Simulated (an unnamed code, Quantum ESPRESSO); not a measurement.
**AgBr (F-43m): Raman and infrared activity**

Wanted: vibrational spectra of AgBr (F-43m) from linear and non-linear response.

Main program and level: Quantum ESPRESSO 8.0 development, patched; DFT LDA, scalar-relativistic, plane waves, PseudoDojo norm-conserving pseudopotentials.

## Step 1: Starting point

It takes space group F-43m (No. 216, cubic). The conventional cell has a = 6.240 Å, b = 6.240 Å, c = 6.240 Å, α = 90.00°, β = 90.00°, γ = 90.00°. Nearest to Ag lie 4 Br at 2.70 Å. Nearest to Br lie 4 Ag at 2.70 Å. Farther neighbours and most contacts between anions are not listed.

## Step 2: A probe with smearing

A cheap run with smearing and empty bands tells whether the crystal has a gap, which decides between fixed occupations and smearing later on.

probe.in

```
&control
   calculation = 'scf'
   prefix = 'x'
   outdir = './tmp'
   pseudo_dir = './pseudo'
   tprnfor = .true.
   tstress = .true.
   verbosity = 'high'
/
&system
   ibrav = 0
   nat = 2
   ntyp = 2
   ecutwfc = 78.0
   occupations = 'smearing'
   smearing = 'gaussian'
   degauss = 0.01
/
&electrons
   conv_thr = 1.0d-07
   mixing_beta = 0.7
   electron_maxstep = 100
/
ATOMIC_SPECIES
 Ag    107.8682  Ag.upf
 Br     79.9040  Br.upf
CELL_PARAMETERS angstrom
    -3.119896340    0.000000000    3.119896340
     0.000000000    3.119896340    3.119896340
    -3.119896340    3.119896340    0.000000000
ATOMIC_POSITIONS crystal
 Ag     0.000000000   0.000000000   0.000000000
 Br     0.750000000   0.750000000   0.750000000
K_POINTS automatic
 6 6 6 0 0 0
```

Launch:

```sh
$ OMP_NUM_THREADS=1 mpirun -n 4 pw.x -nk 4 -in probe.in > probe.out
```

Log:

```text
[banners, grids, parts of the stress and lines that vanish by symmetry left out]
Program PWSCF v.8.0dev
     Message from routine setup:
     using ibrav=0 with symmetry is DISCOURAGED, use correct ibrav instead
[...]
kinetic-energy cutoff     =      78.0000  Ry
     charge density cutoff     =     312.0000  Ry
     scf convergence threshold =      1.0E-07
[...]
Exchange-correlation= SLA-PW-NOGX-NOGC
                           (   1   4   0   0   0   0   0)
[...]
24 Sym. Ops. (no inversion) found
[...]
(     0          1          0      )
                  (     0          0          1      )
[...]
(  0.0000000  1.0000000  0.0000000 )
                  ( -0.0000000 -0.0000000  1.0000000 )
[...]
(     1          0         -1      )
                  (     0          0         -1      )
[...]
(  0.0000000  1.0000000  0.0000000 )
[...]
(    -1          0          1      )
                  (    -1          0          0      )
[...]
( -0.0000000 -0.0000000  1.0000000 )
                  (  0.0000000 -1.0000000 -0.0000000 )
[...]
number of k points=    16  Gaussian smearing, width (Ry)=  0.0100
[...]
End of self-consistent calculation
[...]
the Fermi energy is     5.0709 ev
!    total energy              =    -341.56360248 Ry
[...]
convergence has been achieved in   6 iterations
[...]
atom    1 type  1   force =    -0.00000000   -0.00000000    0.00000000
     atom    2 type  2   force =     0.00000000   -0.00000000    0.00000000
[...]
Total force =     0.000000     Total SCF correction =     0.000000
[...]
total   stress  (Ry/bohr**3)                   (kbar)     P=      -36.81
[...]
XML data file, charge density, pseudopotentials, collected wavefunctions

   JOB DONE.
```

The job ended after 5.2 s (4 MPI ranks of Arm Neoverse V1, shared host).

Read from the output:

```
volume per atom   : 30.37 Å³
pressure          : -3.681 GPa
gap on the k-mesh : 0.7859 eV
```

A gap of 0.79 eV opens on this mesh, so the crystal is taken as an insulator; the start stands at -3.7 GPa.

## Step 3: Relaxation

The harmonic expansion starts where the forces on the atoms vanish, and stress shifts the frequencies, so cell and atoms are relaxed with tight thresholds.

relax.in

```
&control
   calculation = 'vc-relax'
   prefix = 'x'
   outdir = './tmp'
   pseudo_dir = './pseudo'
   tprnfor = .true.
   tstress = .true.
   forc_conv_thr = 2.0d-05
   etot_conv_thr = 1.0d-07
   nstep = 40
/
&system
   ibrav = 0
   nat = 2
   ntyp = 2
   ecutwfc = 78.0
   occupations = 'fixed'
   nbnd = 15
/
&electrons
   conv_thr = 1.0d-11
   mixing_beta = 0.7
   electron_maxstep = 100
/
&ions
/
&cell
   press_conv_thr = 0.2
/
ATOMIC_SPECIES
 Ag    107.8682  Ag.upf
 Br     79.9040  Br.upf
CELL_PARAMETERS angstrom
    -3.119896340    0.000000000    3.119896340
     0.000000000    3.119896340    3.119896340
    -3.119896340    3.119896340    0.000000000
ATOMIC_POSITIONS crystal
 Ag     0.000000000   0.000000000   0.000000000
 Br     0.750000000   0.750000000   0.750000000
K_POINTS automatic
 6 6 6 0 0 0
```

Launch:

```sh
$ OMP_NUM_THREADS=1 mpirun -n 4 pw.x -nk 4 -in relax.in > relax.out
```

Log:

```text
[banners, grids, parts of the stress and lines that vanish by symmetry left out]
[banner, memory and clock lines left out]
Program PWSCF v.8.0dev

[...]
kinetic-energy cutoff     =      78.0000  Ry
     charge density cutoff     =     312.0000  Ry
     scf convergence threshold =      1.0E-11
[...]
energy convergence thresh.=      1.0E-07
     force convergence thresh. =      2.0E-05
     press convergence thresh. =      2.0E-01
     Exchange-correlation= SLA-PW-NOGX-NOGC
                           (   1   4   0   0   0   0   0)
[...]
24 Sym. Ops. (no inversion) found
[...]
number of k points=    16
[...]
End of self-consistent calculation
[...]
highest occupied, lowest unoccupied level (ev):     4.6660    5.4517
!    total energy              =    -341.56360253 Ry
[...]
convergence has been achieved in   9 iterations
[...]
atom    1 type  1   force =    -0.00000000   -0.00000000    0.00000000
     atom    2 type  2   force =     0.00000000   -0.00000000    0.00000000
     Total force =     0.000000     Total SCF correction =     0.000000
[...]
total   stress  (Ry/bohr**3)                   (kbar)     P=      -37.40
[...]
number of bfgs steps    =   0
[...]
CELL_PARAMETERS (angstrom)
[...]
ATOMIC_POSITIONS (crystal)
Ag               0.0000000000       -0.0000000000       -0.0000000000
Br               0.7500000000        0.7500000000        0.7500000000
[...]
New effective cutoffs (rho, wfc):  315.19   78.99
[...]
End of self-consistent calculation
[...]
highest occupied, lowest unoccupied level (ev):     4.9232    5.6880
!    total energy              =    -341.56543261 Ry
[...]
convergence has been achieved in   7 iterations
[...]
atom    1 type  1   force =    -0.00000000   -0.00000000    0.00000000
     atom    2 type  2   force =     0.00000000    0.00000000   -0.00000000
     Total force =     0.000000     Total SCF correction =     0.000000
[...]
total   stress  (Ry/bohr**3)                   (kbar)     P=      -31.83
[...]
number of bfgs steps    =   1
[...]
WARNING: bfgs curvature condition failed, Theta= 0.952
[...]
CELL_PARAMETERS (angstrom)
[...]
ATOMIC_POSITIONS (crystal)
Ag               0.0000000000       -0.0000000000       -0.0000000000
Br               0.7500000000        0.7500000000        0.7500000000
[...]
New effective cutoffs (rho, wfc):  321.33   80.53
[...]
End of self-consistent calculation
[...]
highest occupied, lowest unoccupied level (ev):     5.3222    6.0558
!    total energy              =    -341.56755600 Ry
[...]
convergence has been achieved in   8 iterations
[...]
atom    1 type  1   force =    -0.00000000    0.00000000   -0.00000000
     atom    2 type  2   force =     0.00000000   -0.00000000   -0.00000000
     Total force =     0.000000     Total SCF correction =     0.000000
[...]
total   stress  (Ry/bohr**3)                   (kbar)     P=      -22.40
[...]
number of bfgs steps    =   2
[...]
CELL_PARAMETERS (angstrom)
[...]
ATOMIC_POSITIONS (crystal)
[...]
New effective cutoffs (rho, wfc):  330.87   82.92
[...]
End of self-consistent calculation
[...]
Total force =     0.000000     Total SCF correction =     0.000000
[...]
total   stress  (Ry/bohr**3)                   (kbar)     P=       -5.28
[...]
number of bfgs steps    =   3
[...]
CELL_PARAMETERS (angstrom)
[...]
ATOMIC_POSITIONS (crystal)
[...]
New effective cutoffs (rho, wfc):  333.79   83.65
[...]
End of self-consistent calculation
[...]
highest occupied, lowest unoccupied level (ev):     6.1470    6.8203
!    total energy              =    -341.56925616 Ry
[...]
convergence has been achieved in   8 iterations
[...]
atom    1 type  1   force =    -0.00000000   -0.00000000    0.00000000
     atom    2 type  2   force =    -0.00000000    0.00000000   -0.00000000
     Total force =     0.000000     Total SCF correction =     0.000000
[...]
total   stress  (Ry/bohr**3)                   (kbar)     P=        0.61
[...]
number of bfgs steps    =   4
[...]
CELL_PARAMETERS (angstrom)
[...]
ATOMIC_POSITIONS (crystal)
[...]
New effective cutoffs (rho, wfc):  333.49   83.58
[...]
End of self-consistent calculation
[...]
highest occupied, lowest unoccupied level (ev):     6.1268    6.8016
!    total energy              =    -341.56925717 Ry
[...]
convergence has been achieved in   7 iterations
[...]
atom    1 type  1   force =    -0.00000000    0.00000000    0.00000000
     atom    2 type  2   force =     0.00000000   -0.00000000   -0.00000000
     Total force =     0.000000     Total SCF correction =     0.000000
[...]
total   stress  (Ry/bohr**3)                   (kbar)     P=       -0.01
[...]
number of bfgs steps    =   5
[...]
small trust_radius: resetting bfgs history
[...]
CELL_PARAMETERS (angstrom)
[...]
ATOMIC_POSITIONS (crystal)
[...]
New effective cutoffs (rho, wfc):  333.49   83.58
[...]
End of self-consistent calculation
[...]
highest occupied, lowest unoccupied level (ev):     6.1269    6.8017
!    total energy              =    -341.56925717 Ry
[...]
convergence has been achieved in   3 iterations
[...]
atom    1 type  1   force =     0.00000000    0.00000000    0.00000000
     atom    2 type  2   force =     0.00000000    0.00000000    0.00000000
     Total force =     0.000000     Total SCF correction =     0.000000
[...]
total   stress  (Ry/bohr**3)                   (kbar)     P=       -0.01
[...]
bfgs converged in   7 scf cycles and   6 bfgs steps
[...]
End of BFGS Geometry Optimization
     Final enthalpy           =    -341.5692571741 Ry
     File ./tmp/x.bfgs deleted, as requested
[...]
CELL_PARAMETERS (angstrom)
[...]
ATOMIC_POSITIONS (crystal)
Ag               0.0000000000       -0.0000000000        0.0000000000
Br               0.7500000000        0.7500000000        0.7500000000
[...]
Final scf calculation at the relaxed structure.
[...]
kinetic-energy cutoff     =      78.0000  Ry
     charge density cutoff     =     312.0000  Ry
     scf convergence threshold =      1.0E-13
[...]
press convergence thresh. =      2.0E-01
     Exchange-correlation= SLA-PW-NOGX-NOGC
                           (   1   4   0   0   0   0   0)
[...]
24 Sym. Ops. (no inversion) found
[...]
number of k points=    16
[...]
End of self-consistent calculation
[...]
highest occupied, lowest unoccupied level (ev):     6.1269    6.8017
!    total energy              =    -341.56898914 Ry
[...]
convergence has been achieved in  11 iterations
[...]
atom    1 type  1   force =     0.00000000   -0.00000000    0.00000000
     atom    2 type  2   force =    -0.00000000    0.00000000   -0.00000000
     Total force =     0.000000     Total SCF correction =     0.000000
[...]
total   stress  (Ry/bohr**3)                   (kbar)     P=       -1.83
[...]
XML data file, charge density, pseudopotentials, collected wavefunctions
```

The job ended after 37 s (4 MPI ranks).

Relaxation path:

| step | energy less that of the first step (eV) | largest force (eV/Å) | pressure (GPa) | volume (Å³) |
| --- | --- | --- | --- | --- |
| 1 | 0.0000 | 0.0000 | -3.74 | 60.74 |
| 2 | -0.0249 | 0.0000 | -3.18 | 59.59 |
| 3 | -0.0538 | 0.0000 | -2.24 | 57.89 |
| 4 | -0.0758 | 0.0000 | -0.53 | 55.40 |
| 5 | -0.0769 | 0.0000 | 0.06 | 54.67 |
| 6 | -0.0769 | 0.0000 | 0.00 | 54.75 |
| 7 | -0.0769 | 0.0000 | 0.00 | 54.75 |
| 8 | -0.0733 | 0.0000 | -0.18 | 54.75 |

```
conventional cell, symmetrised  before  after  change
                         a (Å)   6.240  6.028  -3.4 %
                         b (Å)   6.240  6.028  -3.4 %
                         c (Å)   6.240  6.028  -3.4 %
              volume (Å³/atom)   30.37  27.37  -9.9 %
```

Final coordinates:

```
Ag Br
1.0
    -3.01379    0.00000    3.01379
     0.00000    3.01379    3.01379
    -3.01379    3.01379    0.00000
Ag Br
1 1
Cartesian
  0.0000 0.0000 0.0000
  -4.5207 4.5207 4.5207
```

The last row of the table of steps is pw.x's closing run on a basis chosen anew for the final cell, so its energy can jump.

This step gave:

* volume per atom: 27.37 Å³
* pressure: -0.1830 GPa
* gap on the k-mesh: 0.6748 eV

The volume changes by -9.9 % from the cell with which this run began.

## Step 4: Relaxation

A variable-cell run keeps the plane waves of its start, so its end shows a stress on a fresh basis; a second run from that cell removes it.

relax.in, as its differences from that of step 3:

```diff
@@ -33,5 +33,5 @@
 CELL_PARAMETERS angstrom
-    -3.119896340    0.000000000    3.119896340
-     0.000000000    3.119896340    3.119896340
-    -3.119896340    3.119896340    0.000000000
+    -3.013794850    0.000000000    3.013794850
+     0.000000000    3.013794850    3.013794850
+    -3.013794850    3.013794850    0.000000000
 ATOMIC_POSITIONS crystal
```

Log:

```text
[banners, grids, parts of the stress and lines that vanish by symmetry left out]
[banner, memory and clock lines left out]
Program PWSCF v.8.0dev

[...]
kinetic-energy cutoff     =      78.0000  Ry
     charge density cutoff     =     312.0000  Ry
     scf convergence threshold =      1.0E-11
[...]
energy convergence thresh.=      1.0E-07
     force convergence thresh. =      2.0E-05
     press convergence thresh. =      2.0E-01
     Exchange-correlation= SLA-PW-NOGX-NOGC
                           (   1   4   0   0   0   0   0)
[...]
24 Sym. Ops. (no inversion) found
[...]
number of k points=    16
[...]
End of self-consistent calculation
[...]
highest occupied, lowest unoccupied level (ev):     6.1269    6.8017
!    total energy              =    -341.56898914 Ry
[...]
convergence has been achieved in   9 iterations
[...]
atom    1 type  1   force =    -0.00000000   -0.00000000    0.00000000
     atom    2 type  2   force =     0.00000000    0.00000000   -0.00000000
     Total force =     0.000000     Total SCF correction =     0.000000
[...]
total   stress  (Ry/bohr**3)                   (kbar)     P=       -1.83
[...]
number of bfgs steps    =   0
[...]
CELL_PARAMETERS (angstrom)
[...]
ATOMIC_POSITIONS (crystal)
Ag               0.0000000000        0.0000000000       -0.0000000000
Br               0.7500000000        0.7500000000        0.7500000000
[...]
New effective cutoffs (rho, wfc):  311.78   78.05
[...]
End of self-consistent calculation
[...]
highest occupied, lowest unoccupied level (ev):     6.1408    6.8147
!    total energy              =    -341.56899290 Ry
[...]
convergence has been achieved in   5 iterations
[...]
atom    1 type  1   force =     0.00000000    0.00000000   -0.00000000
     atom    2 type  2   force =     0.00000000    0.00000000    0.00000000
     Total force =     0.000000     Total SCF correction =     0.000000
[...]
total   stress  (Ry/bohr**3)                   (kbar)     P=       -1.38
[...]
number of bfgs steps    =   1
[...]
CELL_PARAMETERS (angstrom)
[...]
ATOMIC_POSITIONS (crystal)
Ag              -0.0000000000        0.0000000000       -0.0000000000
Br               0.7500000000        0.7500000000        0.7500000000
[...]
New effective cutoffs (rho, wfc):  312.07   78.12
[...]
End of self-consistent calculation
[...]
highest occupied, lowest unoccupied level (ev):     6.1616    6.8340
!    total energy              =    -341.56899656 Ry
[...]
convergence has been achieved in   6 iterations
[...]
atom    1 type  1   force =     0.00000000    0.00000000    0.00000000
     atom    2 type  2   force =     0.00000000    0.00000000    0.00000000
     Total force =     0.000000     Total SCF correction =     0.000000
[...]
total   stress  (Ry/bohr**3)                   (kbar)     P=       -0.70
[...]
number of bfgs steps    =   2
[...]
CELL_PARAMETERS (angstrom)
[...]
ATOMIC_POSITIONS (crystal)
[...]
New effective cutoffs (rho, wfc):  312.37   78.19
[...]
End of self-consistent calculation
[...]
highest occupied, lowest unoccupied level (ev):     6.1834    6.8543
!    total energy              =    -341.56899783 Ry
[...]
convergence has been achieved in   6 iterations
[...]
atom    1 type  1   force =    -0.00000000   -0.00000000    0.00000000
     atom    2 type  2   force =     0.00000000    0.00000000    0.00000000
     Total force =     0.000000     Total SCF correction =     0.000000
[...]
total   stress  (Ry/bohr**3)                   (kbar)     P=        0.01
[...]
number of bfgs steps    =   3
[...]
small trust_radius: resetting bfgs history
[...]
CELL_PARAMETERS (angstrom)
[...]
ATOMIC_POSITIONS (crystal)
[...]
New effective cutoffs (rho, wfc):  312.37   78.19
[...]
End of self-consistent calculation
[...]
highest occupied, lowest unoccupied level (ev):     6.1833    6.8542
!    total energy              =    -341.56899783 Ry
[...]
convergence has been achieved in   3 iterations
[...]
atom    1 type  1   force =    -0.00000000    0.00000000   -0.00000000
     atom    2 type  2   force =     0.00000000    0.00000000    0.00000000
     Total force =     0.000000     Total SCF correction =     0.000000
[...]
total   stress  (Ry/bohr**3)                   (kbar)     P=        0.01
[...]
bfgs converged in   5 scf cycles and   4 bfgs steps
[...]
End of BFGS Geometry Optimization
     Final enthalpy           =    -341.5689978311 Ry
     File ./tmp/x.bfgs deleted, as requested
[...]
CELL_PARAMETERS (angstrom)
[...]
ATOMIC_POSITIONS (crystal)
Ag               0.0000000000        0.0000000000       -0.0000000000
Br               0.7500000000        0.7500000000        0.7500000000
[...]
Final scf calculation at the relaxed structure.
[...]
kinetic-energy cutoff     =      78.0000  Ry
     charge density cutoff     =     312.0000  Ry
     scf convergence threshold =      1.0E-13
[...]
press convergence thresh. =      2.0E-01
     Exchange-correlation= SLA-PW-NOGX-NOGC
                           (   1   4   0   0   0   0   0)
[...]
24 Sym. Ops. (no inversion) found
[...]
number of k points=    16
[...]
End of self-consistent calculation
[...]
highest occupied, lowest unoccupied level (ev):     6.1833    6.8542
!    total energy              =    -341.56898156 Ry
[...]
convergence has been achieved in  10 iterations
[...]
atom    1 type  1   force =    -0.00000000   -0.00000000    0.00000000
     atom    2 type  2   force =     0.00000000    0.00000000   -0.00000000
     Total force =     0.000000     Total SCF correction =     0.000000
[...]
total   stress  (Ry/bohr**3)                   (kbar)     P=       -0.09
[...]
XML data file, charge density, pseudopotentials, collected wavefunctions
```

Elapsed: 23 s, on 4 MPI ranks; 91 s of CPU time.

The steps of the relaxation:

```csv
step,energy less that of the first step (eV),largest force (eV/Å),pressure (GPa),volume (Å³)
1,0.0000,0.0000,-0.18,54.75
2,-0.0001,0.0000,-0.14,54.70
3,-0.0001,0.0000,-0.07,54.62
4,-0.0001,0.0000,0.00,54.54
5,-0.0001,0.0000,0.00,54.54
6,0.0001,0.0000,-0.01,54.54
```

| conventional cell, symmetrised | before | after | change |
| --- | --- | --- | --- |
| a (Å) | 6.028 | 6.020 | -0.1 % |
| b (Å) | 6.028 | 6.020 | -0.1 % |
| c (Å) | 6.028 | 6.020 | -0.1 % |
| volume (Å³/atom) | 27.37 | 27.27 | -0.4 % |

Final coordinates:

```xyz
2
Lattice="-3.0100 0.0000 3.0100 0.0000 3.0100 3.0100 -3.0100 3.0100 0.0000" Properties=species:S:1:pos:R:3 pbc="T T T"
Ag    0.0000    0.0000    0.0000
Br   -4.5150    4.5150    4.5150
```

The last row of the table of steps is pw.x's closing run on a basis chosen anew for the final cell, so its energy can jump.

Numbers from this step:

```
volume per atom   : 27.27 Å³
pressure          : -0.009 GPa
gap on the k-mesh : 0.6709 eV
```

The volume changes by -0.4 % from the cell with which this run began.

(Part 1 of 3 ends here.)

[Host names and launcher messages were left out of these logs when they were recorded.]

[Logs are printed without paths, hosts, clocks, repeated set-up lines and the standing remarks that a program may print on its own settings, such as how far it seeks lower states.]

[Hosts, paths, dates, database ids (printed as entryN), source tags and the programs' standing remarks are cut or masked in the printed files.]
